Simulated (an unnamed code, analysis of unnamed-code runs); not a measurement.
# Hyperfine coupling of the H centre (neutral interstitial F) in CaF2 (r2SCAN), part 2 of 2

Aim: the hyperfine coupling of the H centre (neutral interstitial F) in CaF2, to be set beside the measurement. Set-up: r2SCAN, 96-site cell, r2SCAN lattice, 500 eV, k: the single point 1/4 1/4 1/4 then 2x2x2 shifted 0.5 0.5 0.5. The model is a cell of 96 host atoms with 1 F put in. The isotropic coupling follows from the spin density at the nucleus, the nuclear g-factor and the total spin. A meta-GGA costs about twice a GGA and mends lattice constants and part of the gap.

unnamed code; r2SCAN, 96-site cell, r2SCAN lattice, 500 eV, k: the single point 1/4 1/4 1/4 then 2x2x2 shifted 0.5 0.5 0.5.

So far: Set-up; Relaxation, charge 0.

### Step 2. Relaxation, charge 0 (continued)

Level of this step: plane-wave PAW DFT, r2SCAN; relaxation of all atoms of a defect supercell (unnamed code).

Relaxation path:

```csv
step,energy less that of the first step (eV),largest force component (eV/Å)
1,0.0000,1.5710
2,-0.5915,0.7974
3,-0.8301,0.4207
4,-0.9070,0.1128
5,-0.9233,0.0271
6,-0.9239,0.0504
7,-0.9261,0.0158
```

The run keeps the 6 symmetry operations that it works with, so distortions that break them were not tested.

The atoms that moved most (Å):

```csv
atom,dx,dy,dz,length
F97,-0.293,-0.293,-0.293,0.508
F12,-0.253,-0.253,-0.253,0.437
F7,0.082,-0.101,0.082,0.154
F6,-0.101,0.082,0.082,0.154
F8,0.082,0.082,-0.101,0.154
F10,-0.047,0.060,-0.047,0.090
F11,0.060,-0.047,-0.047,0.090
F9,-0.047,-0.047,0.060,0.090
```

Neighbours of F97 at the end:

```csv
atom,distance (Å)
F12,2.014
F6,2.437
F7,2.437
F8,2.437
F9,2.539
F11,2.539
F10,2.539
F5,2.543
Ca27,2.591
Ca50,2.591
Ca16,2.591
```

This step gave:

| Item | Value |
| --- | --- |
| free energy | -111145.8267 eV |
| total moment | 1 μB |
| integral of the absolute spin density | 1.112 μB |
| spin contamination | 0.004273 |

The relaxation ends 9.5 meV an atom lower, with a largest force component of 0.016 eV/Å.

### Step 3. Contact spin densities

The relaxed structure is kept, and the final numbers are taken at the final level and k-points.

This step: plane-wave PAW DFT, r2SCAN; single point of a defect supercell.

Contents of point/input.yaml:

```yaml
crystal:
  lattice:
    - [10.87761723, 0.0, 0.0]
    - [0.0, 10.87761723, 0.0]
    - [0.0, 0.0, 10.87761723]
  atoms:
    - { symbol: Ca, position: [0.001622777, 0.001622777, 0.001622777] }
    - { symbol: Ca, position: [0.001693248, 0.253029807, 0.253029807] }
[... 3 atom lines left out ...]
    - { symbol: F, position: [0.115743259, 0.382583803, 0.382583803] }
    - { symbol: F, position: [0.382583803, 0.115743259, 0.382583803] }
    - { symbol: F, position: [0.382583803, 0.382583803, 0.115743259] }
[... 3 atom lines left out ...]
    - { symbol: F, position: [0.370366562, 0.370366562, 0.370366562] }
[... 3 atom lines left out ...]
    - { symbol: Ca, position: [0.245551719, 0.245551719, 0.500348773] }
[... 3 atom lines left out ...]
    - { symbol: F, position: [0.375236926, 0.375236926, 0.617490585] }
[... 6 atom lines left out ...]
    - { symbol: Ca, position: [0.245551719, 0.500348773, 0.245551719] }
[... 3 atom lines left out ...]
    - { symbol: F, position: [0.375236926, 0.617490585, 0.375236926] }
[... 18 atom lines left out ...]
    - { symbol: Ca, position: [0.500348773, 0.245551719, 0.245551719] }
[... 3 atom lines left out ...]
    - { symbol: F, position: [0.617490585, 0.375236926, 0.375236926] }
[... 30 atom lines left out ...]
    - { symbol: Ca, position: [0.503568001, 0.503568001, 0.503568001] }
[... 11 atom lines left out ...]
    - { symbol: F, position: [0.263461238, 0.263461238, 0.263461238] }
basis:
  ecutwfc: 500
  xc_grid: 2
hamiltonian:
  xc: r2scan
kpoints:
  mp_grid: { grid: [2, 2, 2], shift: [0.5, 0.5, 0.5] }
magnetization:
  spin_polarized: true
  initial_magnetization: 1
  spin_locking: { lock_magnetization: hard }
scf:
  occupations: { method: fermi_dirac, width: 0.01 }
  max_iter: 120
output:
  forces: true
  efg: {}
  eigenvalues: true
checkpoint:
  read: "../relax.run"
```

Command:

```console
dft run input.yaml --threads 4 --pin off --max-ram 7536MiB --backend cpu --events-out ev --progress --plain --runs-dir out
```

Numbers of over 12 decimals in the logs are rounded to 6 here.

The log of the run:

```text
[...]
Crystal: 97 atoms, lattice volume = 1287.067 Å³
Basis set: ecut = 500 eV, 32675 PW (Γ), exchange–correlation on 160×160×160 points (8 copies of the dense FFT grid, shifted against one another)
Bands: 485, of which v1, the nominal top of the filled ones, is band 388 counted from 1 (387 counted from 0)
Symmetry: 6 space group operations
[...]
k-points: 2 of 8 (time reversal used)
[...]
Stability of the state it starts from, as read at its close in the collinear treatment: not read, because the mixer in use, unlike msr1, does not test its closes by its own steps (another_mixer); its run was given moments
Starting moments: Σ|m| = 1 μB on 97 of 97 sites; this step starts from the density that it was given
[...]
atom  12  F  V_zz =   +14.996265   η = 0.0000   by run symmetry: allowed
[...]
atom  16  Ca V_zz =    -0.563555   η = 0.4372   by run symmetry: allowed
[...]
atom  20  F  V_zz =    +0.499931   η = 0.3308   by run symmetry: allowed
[...]
atom  27  Ca V_zz =    -0.563555   η = 0.4372   by run symmetry: allowed
[...]
atom  31  F  V_zz =    +0.499931   η = 0.3308   by run symmetry: allowed
[...]
atom  50  Ca V_zz =    -0.563555   η = 0.4372   by run symmetry: allowed
[...]
atom  97  F  V_zz =   +33.573813   η = 0.0000   by run symmetry: allowed
[...]
--- Band table (eV) ---
[...]
[... further k-points left out ...]
[key lines of the parts left out:]
SCF converged after 3 iterations
Magnetization: 1.0000 μB (388.0000 up, 387.0000 down)
Free energy (F): -111145.826780 eV
Fermi energy:    3.484802 (↑ 7.114060, ↓ 3.484606) eV
```

Run time: 4.6 min. Hardware: 4 threads of Arm Neoverse V1, shared host; peak memory 5.2 GiB.

The column dr2 measures how far the density is from self-consistency, as an energy; F and HF (Harris–Foulkes) agree once it is small.

This step gave:

```yaml
free_energy: -111145.8268 eV
total_moment: 1 μB
integral_of_the_absolute_spin_density: 1.112 μB
spin_contamination: 0.004273
```

The largest moments in the atoms' spheres: F97 0.58, F12 0.30, F5 0.05, F9 0.01, F11 0.01, F10 0.01 μB.

Contact couplings A = (2/3) μ0 ge μB gN μN ρs / (2S h), for each element's most abundant magnetic isotope:

```csv
atom,isotope,distance from the centre (Å),contact spin density (e/Å³),A (MHz)
F97,19F,1.30,0.720,448.6
F12,19F,0.71,0.672,419.2
F5,19F,3.85,0.0885,55.2
F6,19F,2.48,-0.0166,-10.3
F7,19F,2.48,-0.0166,-10.3
F8,19F,2.48,-0.0166,-10.3
F20,19F,3.17,0.0105,6.5
F31,19F,3.17,0.0105,6.5
F54,19F,3.17,0.0105,6.5
F9,19F,3.30,0.00344,2.1
```

### Step 4. What came out

| Quantity | Value |
| --- | --- |
| 19F on the interstitial side, contact part | 448.6 MHz |
| 19F on the lattice side, contact part | 419.2 MHz |
| integral of the absolute spin density | 1.11 μB |
| time of the whole chain | 23 min on 4 threads |

**Reading.** 19F on the interstitial side, contact part: computed 448.6 MHz, measured 644.6 MHz; 195.9 MHz (30 %) below the measurement. 19F on the lattice side, contact part: computed 419.2 MHz, measured 619.4 MHz; 200.2 MHz (32 %) below the measurement. Only the isotropic (Fermi contact) part is computed, with core polarisation; no vibrational averaging.

[Logs are printed without paths, hosts, clocks, repeated set-up lines and the standing remarks that a program may print on its own settings, such as how far it seeks lower states.]

[Hosts, paths, dates, database ids (printed as entryN), source tags and the programs' standing remarks are cut or masked in the printed files.]

[For some hosts the program warned that the k-mesh of the response run may be too coarse for force constants and the static dielectric constant; such warnings are not shown here.]
